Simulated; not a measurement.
# CaO (Fm-3m): V_O, q = 0, part 2 of 2

One charge state (0) of a vacancy in CaO (Fm-3m), run in a cell of 54 host atoms with 1 O taken out.

Plane-wave PAW DFT, r2SCAN; relaxation and single points of a defect supercell.

So far: Starting point; Relaxing the atoms, r2SCAN.

## Step 3: Single point on the relaxed structure

Level of this step: plane-wave PAW DFT, r2SCAN; single point of a neutral defect supercell on the structure relaxed with r2SCAN; PAW set soft_1.

The relaxed structure is kept and the sampling changed to a 2×2×2 shifted mesh. This run also reports how far each state near the gap is spread.

The sampling is now a 2×2×2 shifted mesh.

File q0.point/input.yaml:

```yaml
crystal:
  checkpoint: "../q0.relax.run"
  host: checkpoint
basis:
  ecutwfc: 500
  xc_grid: 2
hamiltonian:
  xc: r2scan
  pseudopotentials: { kind: paw, paw: { folder: soft_1 } }
kpoints:
  mp_grid: { grid: [2, 2, 2], shift: [0.5, 0.5, 0.5] }
scf:
  occupations: { method: fermi_dirac, width: 0.01 }
  max_iter: 60
output:
  forces: true
  eigenvalues: true
  charged_corrections:
    epsilon: 3.85
    static_epsilon: 16.67
    defect_position: [0.5, 0.5, 0.5]
  eigenstates: { localisation: true }
  populations: true
  band_densities: [{ bands: [v1, v1] }, { bands: [c1, c1] }]
  write_density: true
  write_potential: true
  volumetric_format: npy
  elf: true
checkpoint:
  read: "../q0.relax.run"
  write: "../q0.point.run"
  compress: false
  write_wavefunctions: false
  write_every: 100000
```

Run with:

```console
$ dft run input.yaml --threads 4 --pin off --max-ram 15073MiB --backend cpu --events-out ev --progress --plain --runs-dir out
```

Numbers of over 12 decimals in the logs are rounded to 6 here.

The program printed:

```text
[...]
crystal.checkpoint: the structure is that of <dir>, a `relax` run, at its step 4: its result, under r2scan at a charge of 0 e; 53 atoms read, 0 with a starting moment; crystal.structure_sha256 for this input is
[...]
Crystal: 53 atoms, lattice volume = 778.345 Å³
Basis set: ecut = 500 eV, 19795 PW (Γ), exchange–correlation on 160×160×160 points (8 copies of the dense FFT grid, shifted against one another)
Bands: 266, of which v1, the nominal top of the filled ones, is band 213 counted from 1 (212 counted from 0)
Symmetry: 1 space group operations
[...]
k-points: 4 of 8 (time reversal used)
[...]
Stability of the state it starts from, as read at its close in the unpolarized treatment: not read negative (Ritz values of 1 − χ₀K, real part plus size of imaginary part, from 1.0 to 1.4, by its mixing steps under no symmetry)
[...]
SCF iter   7: F=-64066.898096 eV  HF=-64066.898096 eV  |F-HF|=2.17e-9  |Δ(HF+E_count)|=   2.25e-8  Δρ=1.16e-6  dr2=1.42e-8  dr2_τ=6.95e-10  ethr=2.35e-11  ⟨swp⟩=24.2  Hψ=8915  notcnv=0
SCF 1 converged in 7 iterations: F = -64066.898096 eV  dr2 = 1.42e-8
[...]
SCF converged after 7 iterations
Free energy (F): -64066.898096 eV
[...]
Internal energy: -64066.898096 eV  (E = F + TS)
E sigma→0 (E₀):  -64066.898096 eV
Fermi energy:    10.655698 eV
[...]
--- Forces (eV/Å), atoms counted from 1 ---
  atom   1  Ca    -0.00069773     0.00006382    -0.00079635
  atom   2  O      0.00049604     0.00000643     0.00054968
  [... 13 atoms left out ...]
  atom  16  O      0.01134117    -0.00865809     0.00075101
  [... 11 atoms left out ...]
  atom  28  Ca     0.01625689     0.02425193     0.05737498
  [... 2 atoms left out ...]
  atom  31  O      0.00127394    -0.00998431     0.01166542
  atom  32  Ca     0.01609944     0.05285110     0.02407779
  atom  33  O      0.01715913    -0.00624992     0.01412385
  atom  34  Ca    -0.05795320    -0.01616411    -0.01518565
  [... 8 atoms left out ...]
  atom  43  O     -0.01050723    -0.00049988     0.00873633
  atom  44  Ca     0.05683213     0.02085057     0.01341619
  [... 1 atom left out ...]
  atom  46  Ca    -0.01883064    -0.05553418    -0.02449029
  [... 3 atoms left out ...]
  atom  50  Ca    -0.01621807    -0.02126348    -0.05379679
  [... 3 atoms left out ...]
  max |Σ_I F_I| component: 1.69e-4 eV/Å
--- Band table (eV) ---
[...]
[... further k-points left out ...]
--- Löwdin populations: 53 sites ---
  site symbol       q [e]
     0     Ca      8.3430
     1      O      7.3637
  [... 13 atoms left out ...]
    15      O      7.3702
  [... 11 atoms left out ...]
    27     Ca      8.4883
  [... 2 atoms left out ...]
    30      O      7.3702
    31     Ca      8.4884
    32      O      7.3704
    33     Ca      8.4883
  [... 8 atoms left out ...]
    42      O      7.3702
    43     Ca      8.4883
  [... 1 atom left out ...]
    45     Ca      8.4884
  [... 3 atoms left out ...]
    49     Ca      8.4884
  [... 3 atoms left out ...]
  spilling = 0.019438 (of n_electrons = 426.000000)
--- Band densities, each state counted as filled ---
  window                                       electrons  max residual (eV)  cut levels
  bands: [v1, v1]                               2.000000             2.9e-9           0
  bands: [c1, c1]                               2.000000             1.1e-4           1
```

Wall time 85 s (4 threads of Arm Neoverse V2, shared host); peak memory 4.9 GiB; 5.4 min of CPU time.

Under r2SCAN at a 2×2×2 shifted mesh the largest force component on this structure is 0.06 eV/Å.

States next to the filling edge at the first k-point, on the run's own zero (eigenstates.tsv). The participation number counts the atoms that a state is spread over, of 53; bands count from 0.

| spin | band | energy (eV) | occupation | participation | largest share on | share |
| --- | --- | --- | --- | --- | --- | --- |
| both | 207 | 6.446 | 2.00 | 21.8 | O2 | 0.07 |
| both | 208 | 6.451 | 2.00 | 24.2 | O24 | 0.06 |
| both | 209 | 6.572 | 2.00 | 25.9 | O51 | 0.05 |
| both | 210 | 6.717 | 2.00 | 26.1 | O20 | 0.05 |
| both | 211 | 6.717 | 2.00 | 26.1 | O2 | 0.05 |
| both | 212 | 9.972 | 2.00 | 8.8 | Ca28 | 0.14 |
| both | 213 | 11.503 | 0.00 | 45.1 | Ca9 | 0.03 |
| both | 214 | 11.503 | 0.00 | 45.1 | Ca21 | 0.03 |
| both | 215 | 11.515 | 0.00 | 44.2 | Ca1 | 0.04 |
| both | 216 | 11.950 | 0.00 | 43.6 | Ca1 | 0.04 |
| both | 217 | 11.950 | 0.00 | 43.6 | Ca1 | 0.04 |

Under r2SCAN at the first k-point of a 2×2×2 shifted mesh, the highest filled state is spread over 9 of 53 atoms, and the lowest empty one, 1.53 eV above it, is spread over 45 of 53 atoms.

Valence electrons by atom (Löwdin), nearest atoms first, with the excess over far atoms of the same element, which can also hold differences between inequivalent host sites (the log counts sites from 0):

| atom | distance from the centre (Å) | electrons | excess |
| --- | --- | --- | --- |
| Ca50 | 2.50 | 8.488 | 0.145 |
| Ca32 | 2.50 | 8.488 | 0.145 |
| Ca34 | 2.50 | 8.488 | 0.145 |
| Ca46 | 2.50 | 8.488 | 0.145 |
| Ca44 | 2.50 | 8.488 | 0.145 |
| Ca28 | 2.51 | 8.488 | 0.145 |
| O31 | 3.45 | 7.370 | 0.005 |
| O33 | 3.45 | 7.370 | 0.005 |

Smooth density of the highest filled band in the ac plane at fractional y = 0.500, through the centre, with atoms of O within 0.45 Å of it.

Ten steps, logarithmic in the rise over the least value, from '_' (0.00 Å⁻³) to '@' (0.12 Å⁻³), each cell a mean:
```
........________________..........______________________..
....::::..______________..::::....________________________
__..::====________________::==--..________________________
____..::==++--__________..--++==..______________..________
________::****::__________--**++::________________________
__________----..__::::::::..::--::________________________
______________..::==++++++==--..__________________________
____________..::==++**######**++--::______________________
____________..--++**##%%%%%%%%##**==::..__________________
____________..--++##%%@@@@@@@@%%%%##++::__________________
....::..::--..::++##%%@@@@@@@@@@@@%%##++::__----..::......
....::====**++..--**%%@@@@@@@@@@@@@@%%**==..==**++==--....
......::--==++::..==**%%@@@@@@@@@@@@%%##++--..==++----::..
..__......__....__::++##%%@@@@@@@@@@%%##**==..__..____....
____________________--++**%%%%@@@@@@%%##**==::____________
____________________..::==**####%%%%####++==::____________
________________________..::==++******++==--..____________
__________________________....::--====--::..__..__________
________________________..==++--__......____==++==________
________....______________::**++::__________--**++::______
________________________..::====..____________::--==--..__
________________________....----..______________..----::..
..________________________....::..________________........
....______________________........__________________......
```
Columns run along a (10.3 Å), rows up along c (10.3 Å). Atoms in or near the plane, at fractional coordinates: O at (0.17, 0.17), O at (0.17, 0.50), O at (0.17, 0.84), O at (0.50, 0.17), O at (0.50, 0.83), O at (0.83, 0.17), O at (0.83, 0.50), O at (0.83, 0.83).

Smooth density of the lowest empty band in the ac plane at fractional y = 0.500, through the centre, with atoms of O within 0.45 Å of it.

Values in units of 1e-3 Å⁻³, 13 rows by 16 columns, each cell a mean:
```
1.7 1.1 1.2 2.3 3.7 2.7 1.4 1.2 1.9 3.1 2.9 1.7 1.2 1.4 2.3 2.8
1.6 0.6 1.2 1.2 2.1 2.4 1.0 0.7 1.0 1.4 2.4 1.4 0.7 1.3 1.1 2.0
2.5 1.4 1.5 1.2 0.9 2.0 1.6 1.1 0.9 0.7 1.9 2.1 1.0 1.4 0.7 1.4
3.3 3.4 1.7 1.0 1.1 2.0 2.8 2.0 1.1 1.1 2.2 3.6 2.5 1.3 1.1 1.6
2.2 2.1 1.9 2.2 2.5 1.7 1.4 1.6 2.0 2.5 2.4 2.2 2.0 1.9 2.7 2.9
1.8 0.6 0.8 1.2 2.4 2.1 0.7 0.3 0.7 1.9 2.4 1.2 0.6 0.8 1.5 2.9
2.2 0.9 1.3 0.9 1.1 2.0 1.2 0.2 0.1 0.6 1.8 1.7 0.9 1.5 0.7 1.6
3.0 2.5 1.1 0.8 1.0 2.2 2.5 1.4 0.6 0.5 1.5 2.8 1.8 0.9 0.7 1.4
2.4 2.6 2.1 2.3 2.7 2.4 2.3 2.1 2.0 2.0 1.7 2.0 2.1 2.0 2.6 2.6
2.0 0.9 0.9 1.6 3.3 2.7 1.1 0.7 1.3 2.5 2.5 1.2 0.8 1.1 2.4 3.6
1.9 0.8 1.6 1.2 1.4 2.1 1.0 0.9 1.4 1.0 2.0 1.4 1.0 2.0 1.0 1.8
2.4 1.6 1.0 0.7 1.0 2.4 2.3 1.0 0.6 0.7 2.1 3.0 1.5 1.0 0.6 1.1
2.4 2.6 1.9 1.7 1.9 2.4 3.1 2.5 1.8 1.7 2.2 3.4 3.0 1.7 1.4 1.7
```
Columns run along a (10.3 Å), rows up along c (10.3 Å). Atoms in or near the plane, at fractional coordinates: O at (0.17, 0.17), O at (0.17, 0.50), O at (0.17, 0.84), O at (0.50, 0.17), O at (0.50, 0.83), O at (0.83, 0.17), O at (0.83, 0.50), O at (0.83, 0.83).

ELF in the ac plane at fractional y = 0.500, through the centre, with atoms of O within 0.45 Å of it. It is the smooth field of the valence electrons, not physical close to the nuclei.

Values, 13 rows by 16 columns, each cell a mean:
```
0.19 0.51 0.46 0.16 0.02 0.08 0.43 0.52 0.27 0.04 0.03 0.31 0.52 0.37 0.08 0.02
0.25 0.77 0.68 0.72 0.25 0.10 0.65 0.74 0.71 0.45 0.06 0.45 0.79 0.69 0.61 0.12
0.07 0.51 0.70 0.74 0.62 0.08 0.30 0.73 0.67 0.76 0.22 0.14 0.67 0.66 0.78 0.42
0.03 0.05 0.33 0.56 0.44 0.08 0.03 0.20 0.51 0.53 0.18 0.02 0.11 0.44 0.58 0.33
0.11 0.27 0.22 0.06 0.04 0.12 0.36 0.39 0.18 0.05 0.03 0.17 0.28 0.17 0.05 0.03
0.27 0.76 0.76 0.57 0.11 0.19 0.82 0.97 0.87 0.35 0.06 0.45 0.79 0.74 0.43 0.05
0.13 0.66 0.60 0.72 0.53 0.13 0.64 0.98 1.00 0.89 0.27 0.26 0.75 0.56 0.77 0.35
0.03 0.14 0.57 0.75 0.58 0.09 0.10 0.56 0.90 0.87 0.35 0.04 0.26 0.66 0.74 0.43
0.05 0.10 0.09 0.13 0.11 0.04 0.08 0.11 0.19 0.22 0.12 0.08 0.10 0.09 0.14 0.09
0.24 0.68 0.68 0.36 0.04 0.10 0.58 0.70 0.48 0.10 0.04 0.40 0.71 0.61 0.21 0.03
0.19 0.74 0.60 0.73 0.42 0.09 0.60 0.71 0.64 0.60 0.10 0.37 0.78 0.58 0.73 0.23
0.04 0.30 0.72 0.78 0.64 0.09 0.16 0.64 0.76 0.76 0.24 0.06 0.49 0.75 0.79 0.46
0.03 0.03 0.14 0.33 0.27 0.06 0.03 0.08 0.29 0.33 0.12 0.03 0.05 0.22 0.35 0.20
```
Columns run along a (10.3 Å), rows up along c (10.3 Å). Atoms in or near the plane, at fractional coordinates: O at (0.17, 0.17), O at (0.17, 0.50), O at (0.17, 0.84), O at (0.50, 0.17), O at (0.50, 0.83), O at (0.83, 0.17), O at (0.83, 0.50), O at (0.83, 0.83).

From the caveats of place-levels on the r2SCAN run of this state at a 2×2×2 shifted mesh, each cut to its opening words:

- charge 0: its alignment with the host at atomic sites is doubtful: the cell is too small to show whether the defect's potential has decayed: take a larger one

## Step 4: What came out

| Item | Value |
| --- | --- |
| charge | 0 |
| total moment | none, the run has no spin polarisation |
| energy gained in the first finished relaxation of this state as set up | 0.60 eV, from the randomly displaced start |
| largest displacement from the ideal sites | 0.07 Å |
| atoms nearest to the centre | Ca 2.50, Ca 2.50, Ca 2.50, Ca 2.50, Ca 2.50, Ca 2.51 Å |
| highest filled state at the first k-point | spread over 9 of 53 atoms |
| lowest empty state at the first k-point | 1.53 eV above it, spread over 45 of 53 atoms |

In words: At charge 0 the cell relaxes by 0.60 eV from its start (a figure that depends in part on that start) in its first finished relaxation; after the last one (r2SCAN) atoms stand up to 0.07 Å from the ideal sites; at the first k-point the highest filled state is spread over 9 of 53 atoms and the lowest empty one lies 1.53 eV above it. place-levels (r2SCAN) holds charge 0 at 0 μB, and puts (+1/0) at 3.18 eV and (0/−1) at 4.23 eV (with band filling) above the valence top, with a gap of 4.20 eV. The energy fell by 0.602 eV from the randomly displaced start; against the sites as typed, Ca34 ends farthest off, by 0.07 Å, once the mean shift is taken out. Limits: r2SCAN makes the gap too small and tends to spread out bound carriers.

[Logs are printed without paths, hosts, clocks, repeated set-up lines and the standing remarks that a program may print on its own settings, such as how far it seeks lower states.]

[Hosts, paths, dates, database ids (printed as entryN), source tags and the programs' standing remarks are cut or masked in the printed files.]

[A defect's name tells the site on which it was built; relaxed atoms can leave that site.]

[For some hosts the program warned that the k-mesh of the response run may be too coarse for force constants and the static dielectric constant; such warnings are not shown here.]
